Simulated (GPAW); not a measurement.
**Magnetic state of CrAgSe2 from several starts**

Does CrAgSe2 prefer parallel or opposed moments, or none?

Calculated with GPAW 26.7.0; PBE with U = 3.5 eV on Cr d; plane waves with GPAW's PAW setups, scalar-relativistic.

### Step 1. The structure

The structure is trigonal, space group R3m (No. 160). The conventional cell has a = 3.682 Å, b = 3.682 Å, c = 21.230 Å, α = 90.00°, β = 90.00°, γ = 120.00°. Cr has 6 Se at 2.46 to 2.59 Å nearest. Nearest to Ag lie 4 Se at 2.46 to 2.85 Å. Se has 1 Ag at 2.46 Å and 3 Cr at 2.59 Å nearest. Se has 3 Cr at 2.46 Å and 3 Ag at 2.85 Å nearest. Farther neighbours and most contacts between anions are not listed.

### Step 2. Start 1: ferro +

The parallel start comes first: it fits the smallest cell, keeps the most symmetry and shows whether parallel moments form. A Hubbard term is added for the open shell, at a value in common use.

order1.py

```python
import json
import numpy as np
from ase import Atoms
from ase.parallel import paropen, parprint
from gpaw import GPAW

atoms = Atoms(['Cr', 'Ag', 'Se', 'Se'],
    cell=[[1.841, 1.06290185, 7.07666667],
         [-1.841, 1.06290185, 7.07666667],
         [0.0, -2.12580369, 7.07666667]],
    scaled_positions=[[0.0, 0.0, 0.0],
         [0.148, 0.148, 0.148],
         [0.264, 0.264, 0.264],
         [0.725, 0.725, 0.725]],
    pbc=True,
    magmoms=[3.0, 0.0, 0.0, 0.0])
atoms.calc = GPAW(mode={'name': 'pw', 'ecut': 550},
    xc='PBE',
    kpts={'size': (8, 8, 8), 'gamma': True},
    occupations={'name': 'fermi-dirac', 'width': 0.05},
    convergence={'density': 1e-05, 'energy': 1e-05},
    maxiter=200,
    setups={'Cr': ':d,3.5'},
    symmetry={'tolerance': 1e-4},
    txt='order1.txt')
e = atoms.get_potential_energy(force_consistent=True)
res = {'free_energy': e, 'energy_sigma0': atoms.get_potential_energy(), 'fermi_energy': atoms.calc.get_fermi_level()}
res['moments'] = atoms.get_magnetic_moments().tolist()
res['total'] = atoms.get_magnetic_moment()
parprint('site moments (muB):', np.round(res['moments'], 3))
parprint(f"total moment: {res['total']:.3f} muB")
parprint(f'free energy: {e:.6f} eV')
atoms.calc.write('order1.gpw')
with paropen('results.json', 'w') as f:
    json.dump(res, f)
```

Launch:

```bash
OMP_NUM_THREADS=1 mpirun -n 4 gpaw python order1.py > order1.log
```

Output:

```text
UserWarning: The angles between your unit-cell vectors are 28.9, 28.9 and 28.9 degrees.  Results may be wrong!  Please Niggli-reduce your unit-cell so that the angles are closer to 90 degrees:

  from ase.build import niggli_reduce
  niggli_reduce(atoms)

UserWarning: The angles between your unit-cell vectors are 28.9, 28.9 and 28.9 degrees.  Results may be wrong!  Please Niggli-reduce your unit-cell so that the angles are closer to 90 degrees:

  from ase.build import niggli_reduce
  niggli_reduce(atoms)

UserWarning: The angles between your unit-cell vectors are 28.9, 28.9 and 28.9 degrees.  Results may be wrong!  Please Niggli-reduce your unit-cell so that the angles are closer to 90 degrees:

  from ase.build import niggli_reduce
  niggli_reduce(atoms)

UserWarning: The angles between your unit-cell vectors are 28.9, 28.9 and 28.9 degrees.  Results may be wrong!  Please Niggli-reduce your unit-cell so that the angles are closer to 90 degrees:

  from ase.build import niggli_reduce
  niggli_reduce(atoms)

site moments (muB): [ 3.158 -0.027 -0.142 -0.096]
total moment: 3.001 muB
free energy: -19.311065 eV

--- order1.txt ---
Input parameters:
  mode=PW(ecut=550),
  convergence={'density': 1e-05, 'energy': 1e-05},
  kpts=MonkhorstPack(size=(8, 8, 8), gamma=True),
  maxiter=200,
  occupations=Occupations(name='fermi-dirac', width=0.05),
  setups={'Cr': ':d,3.5'},
  symmetry=Symmetry(tolerance=0.0001),
  xc=XC(name='PBE')

Diagonalizing LCAO Hamiltonian
Converting LCAO to pw mode

       Se

       Se

       Ag

       Cr

Atoms  # Å, Bohr magnetons
|   | symbol |         x |        y |         z |    initial magnetic moments |
|---|--------|-----------|----------|-----------|-----------------------------|
| 0 |     Cr |  0.000000 | 0.000000 |  0.000000 | ( 0.0000,  0.0000,  3.0000) |
| 1 |     Ag |  0.000000 | 0.000000 |  3.142040 | ( 0.0000,  0.0000,  0.0000) |
| 2 |     Se | -0.000000 | 0.000000 |  5.604720 | ( 0.0000,  0.0000,  0.0000) |
| 3 |     Se |  0.000000 | 0.000000 | 15.391750 | ( 0.0000,  0.0000,  0.0000) |

Unit cell  # Å
| periodic |         x |         y |        z |  lengths |    angles |
|----------|-----------|-----------|----------|----------|-----------|
|      yes |  1.841000 |  1.062902 | 7.076667 | 7.389063 | 28.854678 |
|      yes | -1.841000 |  1.062902 | 7.076667 | 7.389063 | 28.854678 |
|      yes |  0.000000 | -2.125804 | 7.076667 | 7.389063 | 28.854678 |

Number of symmetries: 6

BZ-sampling:
  Number of BZ points: 512
  Number of IBZ points: 65

  Monkhorst-Pack size: [8, 8, 8]
  Monkhorst-Pack shift: [0.0625, 0.0625, 0.0625]

K-points  # in reciprocal-cell coordinates
|     |                                coordinates |     weight |
|-----|--------------------------------------------|------------|
|   0 | (  0.00000000,   0.00000000,   0.00000000) | 0.00195312 |
|   1 | (  0.12500000,   0.00000000,  -0.12500000) | 0.01171875 |
|   2 | (  0.12500000,   0.00000000,   0.00000000) | 0.01171875 |
|   3 | (  0.12500000,   0.12500000,  -0.12500000) | 0.01171875 |
|   4 | (  0.12500000,   0.12500000,   0.00000000) | 0.01171875 |
|   5 | (  0.12500000,   0.12500000,   0.12500000) | 0.00390625 |
|   6 | (  0.25000000,  -0.12500000,  -0.12500000) | 0.01171875 |
|   7 | (  0.25000000,   0.00000000,  -0.25000000) | 0.01171875 |
|   8 | (  0.25000000,   0.00000000,  -0.12500000) | 0.02343750 |
|   9 | (  0.25000000,   0.00000000,   0.00000000) | 0.01171875 |
| ... |                                            |            |
|  64 | (  0.50000000,   0.50000000,   0.50000000) | 0.00195312 |

Plane wave coefficients: 2451
Cutoff: 550.0 eV

Spin-components: 2 (collinear spins)
Bands:           27
Projectors:      22
Spin-degeneracy: 1
Datatype:        complex128

Parallelization:
  kpt:    4
  domain: 1
  band:   1

Density:
  Valence electrons: 35.0
  Components: 2
  Grid points: [40 40 40]
  Charge: 0.0  # |e|

Potential:
  Grid points: [40 40 40]

species:
  Cr:
    name:    Chromium
    Z:       24.0
    valence: 6
    core:    18
    charge:  0.0  # [|e|]
    Hubbard: {U: 3.5,  # eV
              l: 2,
              scale: True}
    compensation charges:
      type: gauss
      rc: 0.35  # [Å]
      lmax: 2
    cutoffs:
      filter: 2.14  # [Å]
      core: 3.04  # [Å]
    projectors
    | kind |    occ | energy [eV] | rcut [Å] |
    |------|--------|-------------|----------|
    |   4s |  1.000 |      -4.007 |    1.164 |
    |   4p |  0.000 |      -0.989 |    1.217 |
    |   3d |  5.000 |      -2.913 |    1.111 |
    |    s |        |      23.205 |    1.164 |
    |    p |        |      26.223 |    1.217 |
    |    d |        |      24.299 |    1.111 |

    Using partial waves for Cr as LCAO basis

  Ag:
    name:    Silver
    Z:       47.0
    valence: 17
    core:    30
    charge:  0.0  # [|e|]
    compensation charges:
      type: gauss
      rc: 0.40  # [Å]
      lmax: 2
    cutoffs:
      filter: 2.35  # [Å]
      core: 2.19  # [Å]
    projectors
    | kind |    occ | energy [eV] | rcut [Å] |
    |------|--------|-------------|----------|
    |   5s |  1.000 |      -4.401 |    1.286 |
    |   4p |  6.000 |     -58.577 |    1.328 |
    |   5p |  0.000 |      -0.738 |    1.328 |
    |   4d | 10.000 |      -7.446 |    1.180 |
    |    s |        |      22.811 |    1.286 |
    |    d |        |      19.766 |    1.180 |

    Using partial waves for Ag as LCAO basis

  Se:
    name:    Selenium
    Z:       34.0
    valence: 6
    core:    28
    charge:  0.0  # [|e|]
    compensation charges:
      type: gauss
      rc: 0.27  # [Å]
      lmax: 2
    cutoffs:
      filter: 1.77  # [Å]
      core: 2.67  # [Å]
    projectors
    | kind |    occ | energy [eV] | rcut [Å] |
    |------|--------|-------------|----------|
    |   4s |  2.000 |     -17.277 |    0.847 |
    |   4p |  4.000 |      -6.512 |    1.005 |
    |    s |        |       9.935 |    0.847 |
    |    p |        |      20.699 |    1.005 |
    |    d |        |       0.000 |    0.847 |

    Using partial waves for Se as LCAO basis

Reference energy: -305387.268065  # eV

eigensolver:
  PPCG
  Converge bands: occupied
  niter=2

density mixing:
  MSR1-Mixer
  Pratt-step length: 0.05
  Maximum mixing coefficient: 0.75
  Old densities: 10
  SVD Regularization: 0.005
  Good broyden scale: 1.0
  Trust region scale: 1.0
  Backstep threshold: 4.0
  History deletion threshold: 6.0
  Fourier metric: weight=20.0, sigma=0.015

occupation numbers:
  Fermi-Dirac:
    width: 0.0500  # eV

poisson solver:
  ecut: 4400.0  # eV

xc functional:
  name: PBE with 2 nearest neighbor stencil

convergence criteria:
- Maximum integral of absolute [dens]ity change: 1e-05 electrons / valence electron
- Maximum [total energy] change in last 3 cyles: 1e-05 eV / valence electron
- Maximum integral of absolute [eigenst]ate change: 4e-08 eV^2 / valence electron
maximum number of iterations: 200

SCF iterations
|iter     |      energy | eigst |  dens |  magmom |
|---------|-------------|-------|-------|---------|
|iter:   1|       0s |  -20.234332 | -0.16 |       |  +2.9834|
|iter:   2|      10s |  -18.467738 | -1.67 | -0.79 |  +2.9873|
|iter:   3|      21s |  -18.333773 | -2.32 | -0.95 |  +2.9973|
|iter:   4|      31s |  -18.760933 | -2.41 | -1.10 |  +3.0095|
|iter:   5|      41s |  -19.186771 | -2.11 | -1.29 |  +3.0175|
|iter:   6|      51s |  -19.302205 | -2.58 | -1.61 |  +3.0137|
|iter:   7|      62s |  -19.307992 | -3.27 | -2.07 |  +3.0099|
|iter:   8|      72s |  -19.310181 | -3.58 | -2.30 |  +3.0044|
|iter:   9|      82s |  -19.310090 | -4.06 | -2.51 |  +3.0020|
|iter:  10|      92s |  -19.310350c| -4.94 | -2.83 |  +3.0008|
|iter:  11|     103s |  -19.310457 | -4.93 | -3.06 |  +3.0002|
|iter:  12|     113s |  -19.310453c| -6.41 | -3.73 |  +3.0005|
|iter:  13|     123s |  -19.310456c| -6.89 | -4.06 |  +3.0005|
|iter:  14|     131s |  -19.310457c| -7.57c| -4.50 |  +3.0006|
|iter:  15|     137s |  -19.310457c| -7.60c| -4.85 |  +3.0006|
|iter:  16|     142s |  -19.310457c| -8.15c| -5.42c|  +3.0006|

Converged in 16 steps
Energy contributions relative to reference atoms: (reference = -305387.268065)

Energy contributions:
  Kinetic:          28.082233
  Coulomb:         -29.369838
  Zero:              0.133910
  External:          0.000000
  Xc:              -18.156156
  Entropy:          -0.001215
  Spinorbit:         0.000000
  ----------------------------
  Free energy:     -19.311065
  Extrapolated:    -19.310457

dipole moment: (-0.000000, -0.000000, -86.014948)  # |e|*Ang

Total magnetic moment: (0.000000, 0.000000, 3.000556)

Local magnetic moments
|        x |        y |         z |
|----------|----------|-----------|
| 0.000000 | 0.000000 |  3.157831 |  # Cr   0
| 0.000000 | 0.000000 | -0.026533 |  # Ag   1
| 0.000000 | 0.000000 | -0.141957 |  # Se   2
| 0.000000 | 0.000000 | -0.096178 |  # Se   3

Fermi level: 6.557
Eigenvalues  # (at kpt = [0.000, 0.000, 0.000])
| band index |      eig [eV] | occ [0-1] |      eig [eV] | occ [0-1] |
|------------|---------------|-----------|---------------|-----------|
|          0 |       -48.607 |     1.000 |       -48.625 |     1.000 |
|        ... |               |           |               |           |
|         10 |         2.325 |     1.000 |         2.533 |     1.000 |
|         11 |         2.584 |     1.000 |         4.148 |     1.000 |
|         12 |         2.584 |     1.000 |         4.148 |     1.000 |
|         13 |         3.006 |     1.000 |         5.088 |     1.000 |
|         14 |         3.554 |     1.000 |         6.391 |     0.965 |
|         15 |         3.556 |     1.000 |         6.391 |     0.965 |
|         16 |         5.401 |     1.000 |         7.758 |     0.000 |
|         17 |         6.535 |     0.605 |         9.162 |     0.000 |
|         18 |         6.535 |     0.605 |         9.165 |     0.000 |
|         19 |         7.832 |     0.000 |         9.635 |     0.000 |
|         20 |         8.424 |     0.000 |        10.778 |     0.000 |
|         21 |         8.424 |     0.000 |        10.779 |     0.000 |
|         22 |        11.420 |     0.000 |        11.682 |     0.000 |
|         23 |        13.385 |     0.000 |        14.378 |     0.000 |
|         24 |        13.782 |     0.000 |        14.378 |     0.000 |
|        ... |               |           |               |           |
|         26 |        15.517 |     0.000 |        15.506 |     0.000 |

Gap: 0.094 eV
Transition (v -> c):
  (s=0, k=0, n=18, [0.00, 0.00, 0.00]) -> (s=0, k=30, n=19, [0.38, 0.12, 0.12])
Direct/indirect transitions are different
Direct gap: 0.869 eV
Transition at: (s=0, k=30, n=18, [0.38, 0.12, 0.12])
```

Elapsed: 2.7 min, on 4 MPI ranks of Arm Neoverse V1, shared host; peak memory 1.4 GiB.

The program warns that the cell vectors are strongly skewed. A reduced cell would be the safer input.

Spin moment in the augmentation sphere by atom:

| atom | spin moment in the augmentation sphere (μB) |
| --- | --- |
| Cr1 | 3.16 |
| Ag2 | -0.03 |
| Se3 | -0.14 |
| Se4 | -0.10 |

Numbers from this step:

| Item | Value |
| --- | --- |
| magnetization | 3.001 μB |
| final state | ferromagnetic |

After 16 cycles the largest moment stands at 3.16 μB.

(Part 1 of 2 ends here.)

[Logs and program files are shortened in this print: banners, set-up blocks, solver, clock and traceback lines can be left out without a mark of their own.]

[Logs are printed without paths, hosts, clocks, repeated set-up lines and the standing remarks that a program may print on its own settings, such as how far it seeks lower states.]

[Hosts, paths, dates, database ids (printed as entryN), source tags and the programs' standing remarks are cut or masked in the printed files.]

[Where a cell is said to come from a database of computed structures, the database is the Materials Project.]
